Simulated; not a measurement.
# Charge state −2 of P_B in BP (F-43m)

Aim: the structure, spin and electronic states of P_B in BP (F-43m) with charge −2. The model is a cell of 54 host atoms with 1 B taken out and 1 P put in.

Main program and level: unnamed code; plane-wave PAW DFT, r2SCAN and HSE06; relaxation and single points of a defect supercell at fixed charge in a uniform background.

Report form: the programs' logs are mostly left out.

In doubt: a hybrid run on one k-point (step 3), which bears on gaps, levels and energies; the hybrid run may have settled on a false gap or state (step 4), so the values of those runs are not to be relied on.

## Step 1: The structure

The cell holds 54 atoms: 26 B and 28 P. Cell: a = 9.623 Å, b = 9.623 Å, c = 9.623 Å, α = 60.0°, β = 60.0°, γ = 60.0°. It derives from BP (space group F-43m). Nearest the centre at fractional (0.667, 0.333, 0.667): P47 at 0.00 Å, P22 at 1.96 Å, P24 at 1.96 Å, P40 at 1.96 Å, P28 at 1.96 Å, B41 at 3.21 Å, B53 at 3.21 Å, B35 at 3.21 Å. The cell carries charge −2.

Coordinates:

```xyz
54
Lattice="0.0000 6.8046 6.8046 6.8046 0.0000 6.8046 6.8046 6.8046 0.0000" Properties=species:S:1:pos:R:3 pbc="T T T"
B     0.0000    0.0000    0.0000
P     3.4023    3.4023    3.4023
B     2.2682    2.2682    0.0000
P     5.6705    5.6705    3.4023
B     4.5364    4.5364    0.0000
P     7.9386    7.9386    3.4023
B     2.2682    0.0000    2.2682
P     5.6705    3.4023    5.6705
B     4.5364    2.2682    2.2682
P     7.9386    5.6705    5.6705
B     6.8046    4.5364    2.2682
P    10.2068    7.9386    5.6705
B     4.5364    0.0000    4.5364
P     7.9386    3.4023    7.9386
B     6.8046    2.2682    4.5364
P    10.2068    5.6705    7.9386
B     9.0727    4.5364    4.5364
P    12.4750    7.9386    7.9386
B     0.0000    2.2682    2.2682
P     3.4023    5.6705    5.6705
B     2.2682    4.5364    2.2682
P     5.6705    7.9386    5.6705
B     4.5364    6.8046    2.2682
P     7.9386   10.2068    5.6705
B     2.2682    2.2682    4.5364
P     5.6705    5.6705    7.9386
B     4.5364    4.5364    4.5364
P     7.9386    7.9386    7.9386
B     6.8046    6.8046    4.5364
P    10.2068   10.2068    7.9386
B     4.5364    2.2682    6.8046
P     7.9386    5.6705   10.2068
B     6.8046    4.5364    6.8046
P    10.2068    7.9386   10.2068
B     9.0727    6.8046    6.8046
P    12.4750   10.2068   10.2068
B     0.0000    4.5364    4.5364
P     3.4023    7.9386    7.9386
B     2.2682    6.8046    4.5364
P     5.6705   10.2068    7.9386
B     4.5364    9.0727    4.5364
P     7.9386   12.4750    7.9386
B     2.2682    4.5364    6.8046
P     5.6705    7.9386   10.2068
B     4.5364    6.8046    6.8046
P     7.9386   10.2068   10.2068
P     6.8046    9.0727    6.8046
P    10.2068   12.4750   10.2068
B     4.5364    4.5364    9.0727
P     7.9386    7.9386   12.4750
B     6.8046    6.8046    9.0727
P    10.2068   10.2068   12.4750
B     9.0727    9.0727    9.0727
P    12.4750   12.4750   12.4750
```

The host's dielectric constants go in as inputs: 9.31 for the electrons alone, 9.42 with the ions, computed on the host (DFPT, PBEsol, on the r2SCAN cell), and a cell off the functional's own equilibrium shifts the ionic part.

The cell's shortest repeat is 9.6 Å.

## Step 2: Relaxing the atoms, r2SCAN

Each atom starts 0.05 Å or so off its site in a random direction: a symmetric start keeps its symmetry, and would miss off-centre moves and Jahn–Teller distortions. Forces are taken on a 2×2×2 shifted mesh. The cell holds 2 electrons more than the neutral one, with a uniform background that keeps it neutral on the whole.

qm2.relax/input.yaml reads:

```yaml
crystal:
  lattice:
    - [0.0, 2.26818541, 2.26818541]
    - [2.26818541, 0.0, 2.26818541]
    - [2.26818541, 2.26818541, 0.0]
  atoms:
    - { symbol: B, position: [0.0, 0.0, 0.0] }
    - { symbol: P, position: [0.75, 0.75, 0.75] }
  supercell: [3, 3, 3]
  defects: [{ substitution: { at: 46, symbol: P } }]
total_charge: -2
basis:
  ecutwfc: 500
  xc_grid: 2
hamiltonian:
  xc: r2scan
  pseudopotentials: { kind: paw, paw: { folder: soft_1 } }
kpoints:
  mp_grid: { grid: [2, 2, 2], shift: [0.5, 0.5, 0.5] }
scf:
  occupations: { method: fixed }
  max_iter: 100
output:
  forces: true
  charged_corrections:
    epsilon: 9.31
    static_epsilon: 9.42
    defect_position: [0.666667, 0.333333, 0.666667]
relax:
  f_tol: 0.02
  max_steps: 60
  random_displacement: { amplitude: 0.05, seed: 5100 }
checkpoint:
  write: "../qm2.relax.run"
  compress: false
  write_wavefunctions: true
  write_every: 100000
```

Command:

```bash
dft run input.yaml --threads 8 --pin off --max-ram 18841MiB --backend cpu --events-out ev --progress --plain --runs-dir out
```

Elapsed: 86 s, on 8 threads of Arm Neoverse V2, shared host; peak memory 3 GiB.

The steps of the relaxation:

```tsv
step	energy less that of the first step (eV)	largest force component (eV/Å)
1	0.0000	3.7222
2	-2.5711	1.4369
3	-3.2553	0.4638
4	-3.1827	0.6667
5	-3.3048	0.1039
6	-3.3099	0.0640
7	-3.3125	0.0347
8	-3.3133	0.0123
```

Relaxation step 4 was tried and not accepted.

The atoms that moved most (Å, from the sites as typed, ahead of the random displacement, the mean shift of all atoms taken out):

```tsv
atom	dx	dy	dz	length
P22	-0.175	-0.183	-0.175	0.308
P28	0.110	-0.115	0.110	0.193
P24	0.116	0.111	-0.108	0.193
P40	-0.108	0.111	0.116	0.193
P47	0.033	0.069	0.033	0.084
B45	-0.021	-0.023	0.009	0.032
B29	0.009	-0.023	-0.020	0.032
B41	-0.021	0.007	-0.020	0.030
```

The largest force component ends at 0.0123 eV/Å, within the tolerance of 0.02 eV/Å. The energy fell by 3.31 eV, counted from the randomly displaced start.

Neighbours of P47 at the end:

```tsv
atom	distance (Å)
P24	2.118
P40	2.119
P28	2.160
P22	2.351
B43	3.164
B11	3.164
B53	3.180
B37	3.204
B5	3.204
B25	3.233
B9	3.234
B35	3.257
B51	3.257
```

## Step 3: Relaxing the atoms, HSE06

A change of functional changes the forces, most of all where a carrier localises, so the structure is relaxed again under HSE06.

The sampling is now one point at (¼, ¼, ¼).

qm2.hrelax/input.yaml reads:

```yaml
crystal:
  checkpoint: "../qm2.relax.run"
  host: checkpoint
total_charge: -2
basis:
  ecutwfc: 420
  xc_grid: 2
hamiltonian:
  xc: hse06
  pseudopotentials: { kind: paw, paw: { folder: soft_1 } }
kpoints:
  mp_grid: { grid: [1, 1, 1], shift: [0.25, 0.25, 0.25] }
scf:
  occupations: { method: fixed }
  max_iter: 100
output:
  forces: true
  charged_corrections:
    epsilon: 9.31
    static_epsilon: 9.42
    defect_position: [0.666667, 0.333333, 0.666667]
relax:
  f_tol: 0.03
  max_steps: 40
  escape_saddle: false
checkpoint:
  write: "../qm2.hrelax.run"
  compress: false
  write_wavefunctions: true
  write_every: 100000
```

It took 3.8 min on 8 threads; peak memory 1.6 GiB.

Step by step:

```tsv
step	energy less that of the first step (eV)	largest force component (eV/Å)
1	0.0000	1.5663
2	-0.2909	0.9124
3	-0.3249	1.4914
4	-0.4749	0.2582
5	-0.4842	0.0961
6	-0.4864	0.0435
7	-0.4867	0.0152
```

The atoms that moved most (Å):

```tsv
atom	dx	dy	dz	length
P22	0.116	0.135	0.116	0.213
P28	0.050	-0.087	0.050	0.112
P47	-0.026	0.087	-0.026	0.094
P40	-0.070	-0.004	0.025	0.075
P24	0.025	-0.004	-0.070	0.074
P54	0.004	-0.041	0.004	0.041
B45	0.028	0.028	0.007	0.040
B29	0.006	0.028	0.028	0.040
```

The largest force component ends at 0.0152 eV/Å, within the tolerance of 0.03 eV/Å. The energy fell by 0.49 eV.

Neighbours of P47 at the end:

```tsv
atom	distance (Å)
P24	2.126
P40	2.127
P22	2.162
P28	2.353
B37	3.123
B5	3.123
B43	3.123
B11	3.123
```

## Step 4: Levels and charges at this geometry

Defect states can disperse in a cell of this size, so the energy is taken again at a 2×2×2 shifted mesh, on the relaxed structure. This run also reports how far each state near the gap is spread.

The sampling is now a 2×2×2 shifted mesh.

qm2.hyb/input.yaml reads:

```yaml
crystal:
  checkpoint: "../qm2.hrelax.run"
  host: checkpoint
total_charge: -2
basis:
  ecutwfc: 420
  xc_grid: 2
hamiltonian:
  xc: hse06
  pseudopotentials: { kind: paw, paw: { folder: soft_1 } }
kpoints:
  mp_grid: { grid: [2, 2, 2], shift: [0.5, 0.5, 0.5] }
scf:
  occupations: { method: fixed }
  max_iter: 100
output:
  forces: true
  charged_corrections:
    epsilon: 9.31
    static_epsilon: 9.42
    defect_position: [0.666667, 0.333333, 0.666667]
  eigenvalues: true
  eigenstates: { localisation: true }
  populations: true
checkpoint:
  read: "../qm2.hrelax.run"
  write: "../qm2.hyb.run"
  compress: false
  write_wavefunctions: false
  write_every: 100000
```

The job ended after 4.4 min (8 threads; peak memory 8.7 GiB).

Under HSE06 at a 2×2×2 shifted mesh the largest force component on this structure is 0.83 eV/Å, so it isn't at rest in these settings.

States next to the filling edge at the first k-point, on the run's own zero (eigenstates.tsv). The participation number counts the atoms that a state is spread over, of 54; bands count from 0.

```tsv
spin	band	energy (eV)	occupation	participation	largest share on	share
both	104	7.718	2.00	50.1	P47	0.04
both	105	7.960	2.00	53.2	B41	0.02
both	106	8.606	2.00	52.6	B23	0.02
both	107	8.664	2.00	52.8	P47	0.03
both	108	10.423	2.00	18.9	P28	0.14
both	109	10.785	2.00	25.3	P47	0.12
both	110	11.216	0.00	50.6	P47	0.04
both	111	11.305	0.00	41.8	P47	0.07
both	112	11.473	0.00	48.1	P47	0.03
both	113	11.546	0.00	48.0	P47	0.04
both	114	11.705	0.00	44.8	P14	0.04
```

Löwdin populations of the atoms near the centre, and their excess over far atoms of the same element, which can also hold differences between inequivalent host sites (the log counts sites from 0):

```tsv
atom	distance from the centre (Å)	electrons	excess
P47	0.15	4.963	0.644
P22	2.06	4.412	0.092
P24	2.21	4.351	0.032
P40	2.21	4.351	0.032
P28	2.27	4.478	0.159
B29	3.20	3.670	0.000
B45	3.20	3.670	0.000
B41	3.21	3.679	0.009
```

From the caveats of place-levels on the HSE06 run of this state at a 2×2×2 shifted mesh, each cut to its opening words:

- charge −2: how wide its charge is, is not read beside other atoms or cores, and a band state would take no correction
- charge −2: a band-filling correction moves a carrier to the host's band edge, which changes its energy by -1.638 eV
- charge −2: the host's ions (past the first shell or, of a walk that freed a part, those that it held) aren't shown at rest: they stand up to 0.050 Å off their sites, 3.79 [...]
- charge −2: filled levels lie above empty ones at the fixed electron count
- charge −2: flagged: frontier gap under zero transfer term shift

## Step 5: Results

| Property | Result |
| --- | --- |
| charge | −2 |
| total moment | none, the run has no spin polarisation |
| energy gained in the first finished relaxation of this state as set up | 3.31 eV, from the randomly displaced start |
| largest displacement from the ideal sites (HSE06) | 0.31 Å, counted against the far atoms |
| neighbours of P47 (HSE06) | P 2.13, P 2.13, P 2.16, P 2.35, B 3.12, B 3.12, B 3.12, B 3.12 Å |
| move of P47 off its site | 0.16 Å |
| states at the filling edge | highest filled above lowest empty |

In words: At charge −2 the cell relaxes by 3.31 eV from its start (a figure that depends in part on that start) in its first finished relaxation; after the last one (HSE06) atoms stand up to 0.31 Å from the ideal sites. place-levels (HSE06) holds charge −2 at 0 μB, and puts (−1/−2) at 1.94 eV (with band filling) (no change of the lowest state) above the valence top, with a gap of 1.87 eV. The energy fell by 3.313 eV from the randomly displaced start; against the sites as typed, P22 ends farthest off, by 0.31 Å, once the mean shift is taken out. Under HSE06, first to last step the energy falls by 0.487 eV; the largest move, 0.21 Å, is that of P22. Under HSE06 at a 2×2×2 shifted mesh, the highest filled level lies above the lowest empty one, over k-points or spin channels, which fixed occupations don't describe. Under HSE06 at a 2×2×2 shifted mesh, the place-levels run that reads this state adds a band-filling term of -1.64 eV, which it does where it finds carriers beyond a band edge of the host. Limits: force components of up to 0.83 eV/Å remain in a run at the final settings.

[Logs are printed without paths, hosts, clocks, repeated set-up lines and the standing remarks that a program may print on its own settings, such as how far it seeks lower states.]

[Hosts, paths, dates, database ids (printed as entryN), source tags and the programs' standing remarks are cut or masked in the printed files.]

[A defect's name tells the site on which it was built; relaxed atoms can leave that site.]

[For some hosts the program warned that the k-mesh of the response run may be too coarse for force constants and the static dielectric constant; such warnings are not shown here.]
